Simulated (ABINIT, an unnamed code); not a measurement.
# Converging GW for MgS (F-43m) in ABINIT, part 2 of 2

Aim: raise bands and screening cutoff together for MgS (F-43m) and follow gap.

ABINIT 10.8.3.22 (patched build); LDA and many-body steps on it, plane waves. Known limits of the many-body steps: not at the basis limit; coarse k mesh.

So far. Step 3 (Screening, 4×4×4 mesh, 17 bands, screening to 62.6 eV): Local fields lower ε∞ by 15 %. On a Γ-centred mesh this coarse the value itself is usually too large, while a short band sum pulls it down. Step 4 (17 bands, 62.6 eV): The gap on the mesh goes from 3.17 eV to 4.89 eV, a correction of +1.73 eV.

## Step 6: 38 bands, 114.3 eV

This step: G0W0 on LDA, plane waves, norm-conserving pseudopotentials.

run.abi reads:

```
acell 3*1.0 Angstrom
rprim 
  -0.000000000000 2.833120046800 2.833120046800
  2.833120046800 -0.000000000000 2.833120046800
  2.833120046800 2.833120046800 -0.000000000000
ntypat 2
znucl 12 16
natom 2
typat 1 2
xred 
  0.000000000000 0.000000000000 0.000000000000
  0.750000000000 0.750000000000 0.750000000000
pp_dirpath "pseudos"
pseudos "Mg.upf, S.upf"
ecut 38
ngkpt 4 4 4
nshiftk 1
shiftk 0 0 0
kptopt 1
chksymbreak 0
istwfk *1
occopt 1
irdwfk 1
optdriver 4
nband 38
gwcalctyp 0
ecutsigx 38
symsigma 1
nkptgw 1
kptgw 
  0.0000000000 0.0000000000 0.0000000000
bdgw 
  6 12
ecuteps 4.2
irdscr 1
ppmodel 1
indata_prefix "in"
outdata_prefix "out"
tmpdata_prefix "tmp"
```

Started as:

```console
$ abinit run.abi > log
```

Numbers of over 12 decimals in the logs are rounded to 6 here.

What it wrote:

```text
.Version 10.8.3.22 of ABINIT. v10.8.2 released Aug 2026.

 Symmetries : space group F-4 3 m (#216); Bravais cF (face-center cubic)
[... echo of the input left out ...]
== DATASET  1 ==================================================================
-   mpi_nproc: 1, omp_nthreads: -1 (-1 if OMP is not activated)

--- !DatasetInfo
iteration_state: {dtset: 1, }
dimensions: {natom: 2, nkpt: 8, mband: 38, nsppol: 1, nspinor: 1, nspden: 1, mpw: 3479, }
cutoff_energies: {ecut:  38.0, pawecutdg:  -1.0, }
electrons: {nelect:   1.60000000E+01, charge:   0.00000000E+00, occopt:   1.00000000E+00, tsmear:   1.00000000E-02, }

 SIGMA: Calculation of the GW corrections

 Based on a program developped by R.W. Godby, V. Olevano, G. Onida, and L. Reining.
 Incorporated in ABINIT by V. Olevano, G.-M. Rignanese, and M. Torrent.
.Using double precision arithmetic ; gwpc =  8

[... cell and pseudopotentials left out ...]
--------------------------------------------------------------------------------

 ==== K-mesh for the wavefunctions ====
 Number of points in the irreducible wedge :     8
[... list of points left out ...]
 Together with 24 symmetry operations and time-reversal symmetry
 yields    64 points in the full Brillouin Zone.

 ==== Q-mesh for screening function ====
 Number of points in the irreducible wedge :     8
[... list of points left out ...]
 Together with 24 symmetry operations and time-reversal symmetry
 yields    64 points in the full Brillouin Zone.

 vcoul_init : cutoff-mode = AUXILIARY_FUNCTION
 q-points for optical limit:   1
     1)      0.000010    0.000020    0.000030
 setmesh: FFT mesh size selected  =    45x   45x   45
          total number of points  =        91125

 Number of electrons calculated from density =   16.0000; Expected =   16.0000
[...]
number of q-points in BZ                           64
 number of frequencies for dSigma/dE                 9
 frequency step for dSigma/dE [eV]                0.25
 number of omega for Sigma on real axis              0
 max omega for Sigma on real axis  [eV]           0.00
 zcut for avoiding poles [eV]                     0.10

 EPSILON^-1 parameters (SCR file):
 dimension of the eps^-1 matrix on file            137
 dimension of the eps^-1 matrix used               137
 number of plane-waves for wavefunctions          3479
 number of bands                                    38
 number of q-points in IBZ                           8
 number of frequencies                               2
 number of real frequencies                          1
 number of imag frequencies                          1

 matrix elements of self-energy operator (all in [eV])

 Perturbative Calculation

--- !SelfEnergy_ee
iteration_state: {dtset: 1, }
kpoint     : [   0.000,    0.000,    0.000, ]
spin       : 1
KS_gap     :    3.165
QP_gap     :    4.926
Delta_QP_KS:    1.761
data: !SigmaeeData |
     Band     E0 <VxcDFT>   SigX SigC(E0)      Z dSigC/dE  Sig(E)    E-E0       E
        6   1.305 -12.870 -16.221   2.265   0.780  -0.282 -13.717  -0.847   0.458
        7   1.305 -12.870 -16.221   2.265   0.780  -0.282 -13.717  -0.847   0.458
        8   1.305 -12.870 -16.221   2.265   0.780  -0.282 -13.717  -0.847   0.458
        9   4.470  -9.360  -5.069  -3.172   0.817  -0.223  -8.446   0.914   5.384
       10   9.041 -10.175  -4.841  -3.566   0.810  -0.235  -8.744   1.431  10.472
       11   9.041 -10.175  -4.841  -3.566   0.810  -0.235  -8.744   1.431  10.472
       12   9.041 -10.175  -4.841  -3.566   0.810  -0.235  -8.744   1.431  10.472

== END DATASET(S) ==============================================================
================================================================================

 -outvars: echo values of variables after computation  --------
           etotal      0.0000000000E+00
            nband          38
             nkpt           8
          spgroup         216
 [... the other variables as echoed above ...]

 Calculation completed.
```

Numbers from this step:

```
G0W0 gap on the points computed              : 4.926 eV
starting gap on the mesh                     : 3.165 eV
k of the valence top                         : 0, 0, 0
k of the conduction bottom                   : 0, 0, 0
Z at the valence top                         : 0.78
Z at the conduction bottom                   : 0.817
least direct G0W0 gap on the computed points : 4.926 eV
```

Against G0W0 in ABINIT (4×4×4 mesh, 17 bands, screening to 62.6 eV, Godby-Needs plasmon pole), the gap moves by +0.032 eV.

## Step 7: Screening, 4×4×4 mesh, 81 bands, screening to 176.9 eV

This step: RPA screening on LDA, plane waves, norm-conserving pseudopotentials.

run.abi, as its differences from that of step 6:

```diff
@@ -23,15 +23,8 @@
 irdwfk 1
-optdriver 4
-nband 38
-gwcalctyp 0
-ecutsigx 38
-symsigma 1
-nkptgw 1
-kptgw 
-  0.0000000000 0.0000000000 0.0000000000
-bdgw 
-  6 12
-ecuteps 4.2
-irdscr 1
-ppmodel 1
+optdriver 3
+nband 81
+ecuteps 6.5
+inclvkb 2
+awtr 1
+symchi 1
 indata_prefix "in"
```

Started as:

```console
$ abinit run.abi > log
```

What it wrote:

```text
.Version 10.8.3.22 of ABINIT. v10.8.2 released Aug 2026.

 Symmetries : space group F-4 3 m (#216); Bravais cF (face-center cubic)
[... echo of the input left out ...]
== DATASET  1 ==================================================================
-   mpi_nproc: 1, omp_nthreads: -1 (-1 if OMP is not activated)

--- !DatasetInfo
iteration_state: {dtset: 1, }
dimensions: {natom: 2, nkpt: 8, mband: 81, nsppol: 1, nspinor: 1, nspden: 1, mpw: 3479, }
cutoff_energies: {ecut:  38.0, pawecutdg:  -1.0, }
[...]
--------------------------------------------------------------------------------
[... chi0 elements left out ...]
 For q-point:  0.000010 0.000020 0.000030
  dielectric constant =   4.3802
  dielectric constant without local fields =   5.1541

  Average fulfillment of the sum rule on Im[epsilon] for q-point    1 :     57.21  [%]
[... wings left out ...]
  q-point number  2        q = ( 0.250000, 0.000000, 0.000000) [r.l.u.]
--------------------------------------------------------------------------------
[... chi0 elements left out ...]
  Average fulfillment of the sum rule on Im[epsilon] for q-point    2 :     65.40  [%]

 [... 6 further q-points ...]
```

Numbers from this step:

```yaml
eps_infinity_with_local_fields_on_this_mesh_along_the_program_s_q_direction: 4.380
the_same_without_local_fields: 5.154
plasma_frequency: 22.02 eV
plane_waves_in_the_screening_matrix: 259
```

## Step 8: 81 bands, 176.9 eV

This step: G0W0 on LDA, plane waves, norm-conserving pseudopotentials.

run.abi, as its differences from that of step 7:

```diff
@@ -23,8 +23,15 @@
 irdwfk 1
-optdriver 3
+optdriver 4
 nband 81
+gwcalctyp 0
+ecutsigx 38
+symsigma 1
+nkptgw 1
+kptgw 
+  0.0000000000 0.0000000000 0.0000000000
+bdgw 
+  6 12
 ecuteps 6.5
-inclvkb 2
-awtr 1
-symchi 1
+irdscr 1
+ppmodel 1
 indata_prefix "in"
```

Started as:

```console
$ abinit run.abi > log
```

What it wrote:

```text
.Version 10.8.3.22 of ABINIT. v10.8.2 released Aug 2026.

 Symmetries : space group F-4 3 m (#216); Bravais cF (face-center cubic)
[... echo of the input left out ...]
== DATASET  1 ==================================================================
-   mpi_nproc: 1, omp_nthreads: -1 (-1 if OMP is not activated)

--- !DatasetInfo
iteration_state: {dtset: 1, }
dimensions: {natom: 2, nkpt: 8, mband: 81, nsppol: 1, nspinor: 1, nspden: 1, mpw: 3479, }
cutoff_energies: {ecut:  38.0, pawecutdg:  -1.0, }
[...]
10   9.041 -10.175  -4.841  -3.900   0.808  -0.237  -9.016   1.158  10.200
       11   9.041 -10.175  -4.841  -3.900   0.808  -0.237  -9.016   1.158  10.200
       12   9.041 -10.175  -4.841  -3.900   0.808  -0.237  -9.016   1.158  10.200

== END DATASET(S) ==============================================================
================================================================================

 -outvars: echo values of variables after computation  --------
           etotal      0.0000000000E+00
            nband          81
             nkpt           8
          spgroup         216
 [... the other variables as echoed above ...]

 Calculation completed.
```

This step gave:

```
G0W0 gap on the points computed              : 5.002 eV
starting gap on the mesh                     : 3.165 eV
k of the valence top                         : 0, 0, 0
k of the conduction bottom                   : 0, 0, 0
least direct G0W0 gap on the computed points : 5.002 eV
```

Against G0W0 in ABINIT (4×4×4 mesh, 38 bands, screening to 114.3 eV, Godby-Needs plasmon pole), the gap moves by +0.076 eV.

## Step 9: The runs together

```csv
run,mesh,bands,screening cutoff (eV),DFT gap (eV),gap on the mesh (eV),direct (eV),ε∞ used
"17 bands, 62.6 eV",4×4×4,17,62.6,3.165,4.894,4.894,4.34
"38 bands, 114.3 eV",4×4×4,38,114.3,3.165,4.926,4.926,4.37
"81 bands, 176.9 eV",4×4×4,81,176.9,3.165,5.002,5.002,4.38
```

## Step 10: Summary of results

* 17 bands, 62.6 eV: 4.894 eV
* 38 bands, 114.3 eV: 4.926 eV
* 81 bands, 176.9 eV: 5.002 eV
* known limits: not at the basis limit; coarse k mesh

**Reading.** From the first rung to the last the gap moves by +0.11 eV. The steps are not yet shrinking, so no limit is drawn. In the G0W0 runs levels were corrected at 1 k point alone, so a gap called «on the mesh» is the least over those, and an edge elsewhere would be missed. The 4×4×4 mesh is coarse for this cell, which bears on the long-range parts of exchange and screening.

[Paths, hosts, dates, memory and timing lines, banners, echoed tables and standing remarks are left out of the program output.]

[Logs are printed without paths, hosts, clocks, repeated set-up lines and the standing remarks that a program may print on its own settings, such as how far it seeks lower states.]

[Runs of the session that timed out or met a known fault of the program may be left out.]

[Hosts, paths, dates, database ids (printed as entryN), source tags and the programs' standing remarks are cut or masked in the printed files.]

[G0W0 gaps are taken among the corrected bands and points alone; a level outside them can change the order at an edge.]

[Where the unnamed code stands beside ABINIT at settings called matched, ABINIT's density can come from a denser mesh and the files from another edition; pairs whose starting gaps differed by over 0.03 eV were left out, so agreement reads better than it is.]
